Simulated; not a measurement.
All by the program, PBE, independent particles, with spin-orbit coupling, without spin polarisation; meshes and broadenings differ.

**Question.** Order these by least direct gap, lowest first.
A. ZrSeS sheet (P3m1), 4.0 Å² an atom
B. SnSeS sheet (P3m1), 4.1 Å² an atom
C. Ga2SeS sheet (P3m1), 3.0 Å² an atom
D. Zn2SeS sheet (P4mm), 4.1 Å² an atom

**Answer.** A (1.14 eV), B (1.37 eV), C (2.09 eV), D (2.34 eV).

For reference: Zn2SeS sheet, least direct gap 2.34 eV, static polarisability 2.57 Å, strongest peak along the first axis at 6.12 eV; SnSeS sheet, least direct gap 1.37 eV, static polarisability 4.57 Å, strongest peak along the first axis at 4.65 eV; ZrSeS sheet, least direct gap 1.14 eV, static polarisability 6.51 Å, strongest peak along the first axis at 5.43 eV; Ga2SeS sheet, least direct gap 2.09 eV, static polarisability 4.51 Å, strongest peak along the first axis at 4.66 eV.

Note: cells built here by substitution need not match a known phase.

Measured cost of this study's runs, whether or not they are used above (cutoff 420 eV), on shared hosts:

| run | level | formula | atoms | k-mesh | dense mesh | hardware | wall time |
| --- | --- | --- | --- | --- | --- | --- | --- |
| cell relaxation | PBE | Zn2SeS | 4 | 7×7×1 | – | 4 threads of Intel Xeon Platinum 8488C (Sapphire Rapids) | 11 s |
| SCF and bands | PBE | Zn2SeS | 4 | 7×7×1 | – | 4 threads of Intel Xeon Platinum 8488C (Sapphire Rapids) | 9.9 s |
| SCF and optical response | PBE, spin-orbit | Zn2SeS | 4 | 7×7×1 | 12×12×1 | 4 threads of Intel Xeon Platinum 8488C (Sapphire Rapids) | 13 min |
| cell relaxation | PBE | SnSeS | 3 | 8×8×1 | – | 4 threads of AMD EPYC 9R45 (Zen 5) | 7.7 s |
| SCF and bands | PBE | SnSeS | 3 | 8×8×1 | – | 4 threads of AMD EPYC 9R45 (Zen 5) | 4.5 s |
| SCF and optical response | PBE, spin-orbit | SnSeS | 3 | 8×8×1 | 15×15×1 | 4 threads of AMD EPYC 9R45 (Zen 5) | 2.2 min |
| cell relaxation | PBE | ZrSeS | 3 | 9×9×1 | – | 4 threads of Intel Xeon Platinum 8259CL at 2.50GHz (Skylake/Cascade Lake) | 15 s |
| SCF and bands | PBE | ZrSeS | 3 | 8×8×1 | – | 4 threads of Intel Xeon Platinum 8259CL at 2.50GHz (Skylake/Cascade Lake) | 7.7 s |
| SCF and optical response | PBE, spin-orbit | ZrSeS | 3 | 8×8×1 | 15×15×1 | 4 threads of Intel Xeon Platinum 8259CL at 2.50GHz (Skylake/Cascade Lake) | 4.8 min |
| cell relaxation | PBE | Ga2SeS | 4 | 8×8×1 | – | 4 threads of AMD EPYC 9R45 (Zen 5) | 4.6 s |
| SCF and bands | PBE | Ga2SeS | 4 | 8×8×1 | – | 4 threads of AMD EPYC 9R45 (Zen 5) | 3.5 s |
| SCF and optical response | PBE, spin-orbit | Ga2SeS | 4 | 8×8×1 | 15×15×1 | 4 threads of AMD EPYC 9R45 (Zen 5) | 3.5 min |
